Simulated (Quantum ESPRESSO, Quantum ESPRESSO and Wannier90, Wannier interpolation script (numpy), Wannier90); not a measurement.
# MnSe: anisotropy of the anomalous Hall effect

The moments of MnSe are set along different axes. Does the Hall vector follow them, and does its size change?

Calculated with Quantum ESPRESSO and Wannier90; PBE with U = 4 eV on Mn, plane waves, spinors with spin–orbit coupling; Wannier interpolation.

The database entry behind the starting cell differs from later determinations by our own check (about 0.4 % short), so it need not match the best structure at ambient conditions.

### 1. The starting structure

Symmetry: Fm-3m, No. 225, cubic system. The conventional cell has a = 5.440 Å, b = 5.440 Å, c = 5.440 Å, α = 90.00°, β = 90.00°, γ = 90.00°. Nearest to Mn lie 6 Se at 2.72 Å. Nearest to Se lie 6 Mn at 2.72 Å. Farther neighbours and most contacts between anions are not listed.

Coordinates:

```cif
data_structure
_symmetry_space_group_name_H-M 'Fm-3m'
_symmetry_Int_Tables_number 225
_cell_length_a 5.4400
_cell_length_b 5.4400
_cell_length_c 5.4400
_cell_angle_alpha 90.000
_cell_angle_beta 90.000
_cell_angle_gamma 90.000
_cell_volume 160.99
loop_
_atom_site_label
_atom_site_type_symbol
_atom_site_symmetry_multiplicity
_atom_site_Wyckoff_symbol
_atom_site_fract_x
_atom_site_fract_y
_atom_site_fract_z
_atom_site_occupancy
Mn1 Mn 4 a 0.00000 0.00000 0.00000 1
Se1 Se 4 b 0.50000 0.00000 0.00000 1
```

The cell is taken from the Crystallography Open Database. 

### 2. SCF on spinors, Quantum ESPRESSO

Anomalous and spin Hall currents need spin–orbit coupling here, so the states are spinors from the start. The run fixes the density and the energy scale for the windows of the Wannier step. With the coupling on, the direction of the moments lowers the symmetry and decides which components may be finite.

Starting order: parallel moments, majority spin along (0.00, 0.00, 1.00).

Contents of scf.in:

```
&control
  calculation = 'scf', prefix = 'w', outdir = './tmp', pseudo_dir = './pseudo'
/
&system
  ibrav = 0, nat = 2, ntyp = 2
  ecutwfc = 82
  occupations = 'smearing', smearing = 'fd', degauss = 0.003675
  nbnd = 41
  noncolin = .true., lspinorb = .true.
  starting_magnetization(1) = 0.450, angle1(1) = 0.0000, angle2(1) = 0.0000
/
&electrons
  conv_thr = 1e-09, mixing_beta = 0.4, mixing_mode = 'plain', electron_maxstep = 100
/
CELL_PARAMETERS angstrom
 0.00000000 2.72000000 2.72000000
 2.72000000 0.00000000 2.72000000
 2.72000000 2.72000000 0.00000000
ATOMIC_SPECIES
 Mn 1.0 Mn.upf
 Se 1.0 Se.upf
ATOMIC_POSITIONS crystal
 Mn 0.00000000 0.00000000 0.00000000
 Se 0.50000000 0.50000000 0.50000000
K_POINTS automatic
 7 7 7 0 0 0
HUBBARD ortho-atomic
 U Mn-3d 4.0
```

Command:

```console
OMP_NUM_THREADS=1 mpirun -n 4 pw.x -nk 4 -in scf.in > scf.out
```

The program printed:

```text
[excerpt: banner, timings and solver notes left out]
Program PWSCF v.7.5 starts
     bravais-lattice index     =            0
     lattice parameter (alat)  =       7.2691  a.u.
     unit-cell volume          =     271.6022 (a.u.)^3
     number of atoms/cell      =            2
     number of atomic types    =            2
     number of electrons       =        31.00
     number of Kohn-Sham states=           41
[...]
Note: The following floating-point exceptions are signalling: IEEE_UNDERFLOW_FLAG
Note: The following floating-point exceptions are signalling: IEEE_UNDERFLOW_FLAG
Note: The following floating-point exceptions are signalling: IEEE_UNDERFLOW_FLAG
Note: The following floating-point exceptions are signalling: IEEE_UNDERFLOW_FLAG
Note: The following floating-point exceptions are signalling: IEEE_UNDERFLOW_FLAG
Note: The following floating-point exceptions are signalling: IEEE_UNDERFLOW_FLAG
[key lines of the parts left out:]
total magnetization       =    -0.00     0.00     5.00 Bohr mag/cell
!    total energy              =    -460.24249046 Ry
the Fermi energy is    11.6873 ev
convergence has been achieved in  12 iterations
```

It took 80 s on 4 MPI ranks of Arm Neoverse V1, shared host.

Numbers from this step:

| Property | Result |
| --- | --- |
| Fermi energy | 11.69 eV |
| magnetization | 0, 0, 5 μB |
| absolute magnetization | 5 μB |

The run ends ferromagnetic, in the typed pattern.

### 3. Non-self-consistent run

This interface needs every point of a uniform mesh, without symmetry, and many empty states for the outer window.

Contents of nscf.in:

```
&control
  calculation = 'nscf', prefix = 'w', outdir = './tmp', pseudo_dir = './pseudo', verbosity = 'low'
/
&system
  ibrav = 0, nat = 2, ntyp = 2
  ecutwfc = 82
  occupations = 'smearing', smearing = 'fd', degauss = 0.003675
  nbnd = 50
  noncolin = .true., lspinorb = .true.
  starting_magnetization(1) = 0.450, angle1(1) = 0.0000, angle2(1) = 0.0000
  nosym = .true., noinv = .true.
/
&electrons
  conv_thr = 1e-09, mixing_beta = 0.4, mixing_mode = 'plain', electron_maxstep = 100, diago_full_acc = .true.
/
CELL_PARAMETERS angstrom
 0.00000000 2.72000000 2.72000000
 2.72000000 0.00000000 2.72000000
 2.72000000 2.72000000 0.00000000
ATOMIC_SPECIES
 Mn 1.0 Mn.upf
 Se 1.0 Se.upf
ATOMIC_POSITIONS crystal
 Mn 0.00000000 0.00000000 0.00000000
 Se 0.50000000 0.50000000 0.50000000
K_POINTS crystal
125
 0.0000000000 0.0000000000 0.0000000000 0.00800000
 0.0000000000 0.0000000000 0.2000000000 0.00800000
 0.0000000000 0.0000000000 0.4000000000 0.00800000
 ... (the rest of the uniform mesh)
HUBBARD ortho-atomic
 U Mn-3d 4.0
```

Command:

```console
OMP_NUM_THREADS=1 mpirun -n 4 pw.x -nk 4 -in nscf.in > nscf.out
```

The program printed:

```text
[excerpt: banner, timings and solver notes left out]
[banner, memory and clock lines left out]
     bravais-lattice index     =            0
     lattice parameter (alat)  =       7.2691  a.u.
     unit-cell volume          =     271.6022 (a.u.)^3
     number of atoms/cell      =            2
     number of atomic types    =            2
     number of electrons       =        31.00
     number of Kohn-Sham states=           50
     kinetic-energy cutoff     =      82.0000  Ry
     charge density cutoff     =     328.0000  Ry
[...]
Hubbard U routines
Note: The following floating-point exceptions are signalling: IEEE_UNDERFLOW_FLAG
Note: The following floating-point exceptions are signalling: IEEE_UNDERFLOW_FLAG
Note: The following floating-point exceptions are signalling: IEEE_UNDERFLOW_FLAG
Note: The following floating-point exceptions are signalling: IEEE_UNDERFLOW_FLAG
Note: The following floating-point exceptions are signalling: IEEE_UNDERFLOW_FLAG
Note: The following floating-point exceptions are signalling: IEEE_UNDERFLOW_FLAG
Note: The following floating-point exceptions are signalling: IEEE_UNDERFLOW_FLAG
[key lines of the parts left out:]
the Fermi energy is    11.7767 ev
```

The job ended after 2.8 min (4 MPI ranks).

### 4. Overlaps, projections and spin matrices

Overlaps between neighbouring points give spreads and the position operator; the spin matrices serve the spin current.

Contents of pw2wan.in:

```
&inputpp
  outdir = './tmp', prefix = 'w', seedname = 'w'
  write_mmn = .true., write_amn = .true., write_spn = .true., spn_formatted = .true.
/
```

Command:

```console
OMP_NUM_THREADS=1 mpirun -n 4 pw2wannier90.x -in pw2wan.in > pw2wannier90.out
```

The program printed:

```text
[excerpt: banner, timings and solver notes left out]
[banner, memory and clock lines left out]
     Reading nscf_save data
     ./tmp/w.save/
     IMPORTANT: XC functional enforced from input :
     Exchange-correlation= PBE
                           (   1   4   3   4   0   0   0)
     Any further DFT definition will be discarded
     Please, verify this is what you really want
     Reading collected, re-writing distributed wavefunctions
      Spin CASE ( non-collinear )
  Wannier mode is: standalone
  -----------------
  *** Reading nnkp
  -----------------
[...]
0.000000    0.000000    0.000000  2  1  1    1.000000
[... cut ...]
  *** Compute  A projections
  Number of local k points =      125
  AMN calculated
  ---------------
  *** Compute  M
  ---------------
  Number of local k points =      125
  MMN calculated
  ------------------
  *** Compute  Spin
  ------------------
  Number of local k points =      125
  SPIN calculated
  *** Orbital terms are not computed
  *** SHC terms are not computed
  ----------------
  *** Write bands
  ----------------
  *** Plot info is not printed
  *** Parity info is not printed
  ------------
  *** Stop pp
  ------------
     Internal routines:
     Internal routines:
```

Wall time 36 s (4 MPI ranks).

### 5. Wannier90

The subspace is chosen for smoothness across the zone with the frozen states kept; with no localisation steps the functions are the projections of the trial orbitals on that subspace.

Contents of w.win:

```
num_wann = 20
num_bands = 32
exclude_bands = 1-18
dis_win_max = 22.35
dis_froz_max = 14.9
dis_num_iter = 40
dis_conv_tol = 1e-7
dis_mix_ratio = 0.8
num_iter = 0
conv_tol = 1e-6
conv_window = 4
num_print_cycles = 50
guiding_centres = true
spinors = true
spn_formatted = true
write_u_matrices = true
begin projections
f=0.000000,0.000000,0.000000:s;d
f=0.500000,0.500000,0.500000:s;p
end projections
begin unit_cell_cart
ang
 0.00000000 2.72000000 2.72000000
 2.72000000 0.00000000 2.72000000
 2.72000000 2.72000000 0.00000000
end unit_cell_cart
begin atoms_frac
Mn 0.00000000 0.00000000 0.00000000
Se 0.50000000 0.50000000 0.50000000
end atoms_frac
mp_grid = 5 5 5
begin kpoints
 0.0000000000 0.0000000000 0.0000000000
 0.0000000000 0.0000000000 0.2000000000
 0.0000000000 0.0000000000 0.4000000000
 ... (the rest of the uniform mesh)
end kpoints
```

Command:

```console
OMP_NUM_THREADS=1 mpirun -n 4 wannier90.x w > wannier90.out
```

The program printed:

```text
[excerpt: banners, tables of k-points and intermediate centres left out]
                                    SYSTEM
                                    ------
                              Lattice Vectors (Ang)
                    a_1     0.000000   2.720000   2.720000
                    a_2     2.720000   0.000000   2.720000
                    a_3     2.720000   2.720000   0.000000
                   Unit Cell Volume:      40.24730  (Ang^3)
                        Reciprocal-Space Vectors (Ang^-1)
                    b_1    -1.154997   1.154997   1.154997
[...]
 All done: wannier90 exiting
```

Read from the output:

* gauge-invariant spread: 27.37 Å²
* diagonal spread: 20.37 Å²
* off-diagonal spread: 11.51 Å²
* total spread: 59.26 Å²

Interpolated by postw90 (geninterp) along a path through the zone, the model misses the run's bands near the Fermi energy by 86 meV r.m.s. (338 meV at most).

### 6. Berry-phase sums

The Berry curvature peaks sharply where spin–orbit coupling splits states near the Fermi energy, so the sum is repeated on finer meshes, and a temperature smooths the occupation step.

A script takes Wannier90's subspace and gauge as they are, with no iterations of its own, and reads the exact spin matrices. Pairs of states closer than 0.02 eV are damped in the spin and orbital sums (the key broadening serves the optics alone). Meshes are rounded to multiples of the Wannier mesh, and the results are averaged over the point group, which imposes its zeros and equalities. Vectors are given as (σ_yz, σ_zx, σ_xy). The axis is that of the majority spin, which the programs print as a positive magnetization (up less down electrons); the magnetic moment of electrons points against their spin, so papers that count along it give the other sign.

Contents of berry.in:

```
seed = w
model = wannier90
reduce_mesh = true
fermi_energy = 11.65334
temperature = 100
threads = 4
moments = 0.000 0.000 4.572  0.000 0.000 0.083
meshes = 30 30 30  65 65 65  100 100 100
outer_window = -2.99 22.35
frozen_window = -2.99 14.9
broadening = 0.2
plane = -0.5 -0.0 -0.5  1 0 0  0 0 1
plane_points = 61
filled_bands = 13
```

Command:

```console
python berry.py berry.in
```

The program printed:

```text
Wannier interpolation of Berry-phase quantities

 bands 32, functions 20, k-points 125 (5 5 5), neighbours 8
 states in the outer window: 26 to 31; frozen: 17 to 20
 subspace: Omega_I = 27.3721 A^2 [...]; least singular value of the projections 1.00e-01; [...]; share on the trial orbitals 0.9525
 total spread 58.0957 A^2
   n      centre (A)                     spread (A^2)
   1   -0.7072   -0.7072   -0.7072    25.0062
   2   -0.0544   -0.0544   -0.0544     5.8077
   3    0.0000    0.0000    0.0000     0.5943
   4    0.0000    0.0000    0.0000     1.0024
   5    0.0000    0.0000    0.0000     0.5894
   6    0.0000    0.0000    0.0000     1.1412
[...]
sums are averaged over 16 operations of the point group (8 with time reversal)
 model ready after 1 s

 anomalous Hall conductivity at the Fermi level (S/cm)
   mesh            T = 0: yz          zx          xy    |  T: yz          zx          xy       seconds   points summed
   30   30   30          0.0         0.0        -0.2  |         0.0         0.0        -0.2       5.0     27000
   65   65   65          0.0         0.0        12.0  |         0.0         0.0        12.0       4.6     24500
  100  100  100          0.0         0.0        11.1  |         0.0         0.0        11.0      14.7     80125
 mesh 30 30 30: spin Hall z:xy x:yz y:zx       2.8       0.4       0.3; orbital    -159.5    -159.2    -159.3; Nernst   0.000   0.000  -0.002
 mesh 65 65 65: spin Hall z:xy x:yz y:zx      -2.2       0.4       0.3; orbital    -159.4    -159.0    -159.3; Nernst   0.000   0.000  -0.002
 mesh 100 100 100: spin Hall z:xy x:yz y:zx      -1.8       0.4       0.3; orbital    -159.4    -159.1    -159.3; Nernst   0.000   0.000  -0.002
 largest part removed by the averaging on the shifted mesh 30 30 30 (noise of model and mesh): ahc 0, shc 0, ohc 0

 at the Fermi level, T = 100 K: states below 13.004, density of states 0.022 /eV a cell
 anomalous Nernst conductivity yz zx xy (A/(m K)):     0.000     0.000    -0.002
 plasma energies xx yy zz (eV):    0.880    0.880    0.887
 spin moment of the model (muB):    0.000    0.000    5.003
 orbital moment about the atoms (muB):   0.0000   0.0000   0.0108
 spin Hall conductivity ((hbar/e) S/cm); rows current, columns field
   x         0.0        0.0        0.0
             0.0        0.0        0.4
             0.0       -0.3        0.0
   y         0.0        0.0       -0.4
             0.0        0.0        0.0
             0.3        0.0        0.0
   z         0.0       -1.8        0.0
             1.8        0.0        0.0
             0.0        0.0        0.0
 orbital (atom-centred) Hall conductivity ((hbar/e) S/cm); rows current, columns field
   x         0.0        0.0        0.0
             0.0        0.0     -159.1
             0.0      159.3        0.0
   y         0.0        0.0      159.1
             0.0        0.0        0.0
          -159.3        0.0        0.0
   z         0.0     -159.4        0.0
           159.4        0.0        0.0
             0.0        0.0        0.0
[...]
curvature map on 61 x 61 points: largest |Omega| x y z (A^2)        2.8        2.8        3.8

 hybrid Wannier centres of the lowest 13 bands of the model
   normal  place   least direct gap (eV)   Chern number
   b1      0.0          2.040                  0
   b1      0.5          2.281                  0
   b2      0.0          2.040                  0
   b2      0.5          2.281                  0
   b3      0.0          2.040                  0
   b3      0.5          2.281                  0

 done after 33 s
```

Wall time 34 s (4 threads); peak memory 0.24 GiB.

The model misses the run's bands near the Fermi energy by more than 50 meV r.m.s. or 400 meV, so its sums are not taken as properties.

This step gave:

| Item | Value |
| --- | --- |
| least singular value of the projections | 0.1002 |
| miss along the path near the Fermi energy, r.m.s. | 0.086 eV |
| miss along the path near the Fermi energy, largest | 0.3382 eV |

### 7. SCF on spinors, Quantum ESPRESSO

The moments are set along another axis, and the chain is run anew.

Starting order: parallel moments, majority spin along (0.58, 0.58, 0.58).

scf.in: that of step 2 with these lines changed.

```diff
@@ -9,3 +9,3 @@
   noncolin = .true., lspinorb = .true.
-  starting_magnetization(1) = 0.450, angle1(1) = 0.0000, angle2(1) = 0.0000
+  starting_magnetization(1) = 0.450, angle1(1) = 54.7356, angle2(1) = 45.0000
 /
```

Command:

```console
OMP_NUM_THREADS=1 mpirun -n 4 pw.x -nk 4 -in scf.in > scf.out
```

The program printed:

```text
[excerpt: banner, timings and solver notes left out]
[banner, memory and clock lines left out]
     bravais-lattice index     =            0
     lattice parameter (alat)  =       7.2691  a.u.
     unit-cell volume          =     271.6022 (a.u.)^3
     number of atoms/cell      =            2
     number of atomic types    =            2
     number of electrons       =        31.00
[...]
Note: The following floating-point exceptions are signalling: IEEE_UNDERFLOW_FLAG
Note: The following floating-point exceptions are signalling: IEEE_UNDERFLOW_FLAG
Note: The following floating-point exceptions are signalling: IEEE_UNDERFLOW_FLAG
Note: The following floating-point exceptions are signalling: IEEE_UNDERFLOW_FLAG
Note: The following floating-point exceptions are signalling: IEEE_UNDERFLOW_FLAG
Note: The following floating-point exceptions are signalling: IEEE_UNDERFLOW_FLAG
[key lines of the parts left out:]
total magnetization       =     2.89     2.89     2.89 Bohr mag/cell
!    total energy              =    -460.24249048 Ry
the Fermi energy is    11.6881 ev
convergence has been achieved in  12 iterations
```

It took 88 s on 4 MPI ranks.

Read from the output:

- Fermi energy: 11.69 eV
- magnetization: 2.89, 2.89, 2.89 μB
- absolute magnetization: 5 μB

The run ends ferromagnetic, in the typed pattern.

(Part 1 of 2 ends here.)

[Logs and program files are shortened in this print: banners, set-up blocks, solver, clock and traceback lines can be left out without a mark of their own.]

[Logs are printed without paths, hosts, clocks, repeated set-up lines and the standing remarks that a program may print on its own settings, such as how far it seeks lower states.]

[Hosts, paths, dates, database ids (printed as entryN), source tags and the programs' standing remarks are cut or masked in the printed files.]

[Where a cell is said to come from a database of computed structures, the database is the Materials Project.]

[Lattice constants of own cells that a recipe calls measured were typed without a cited source.]
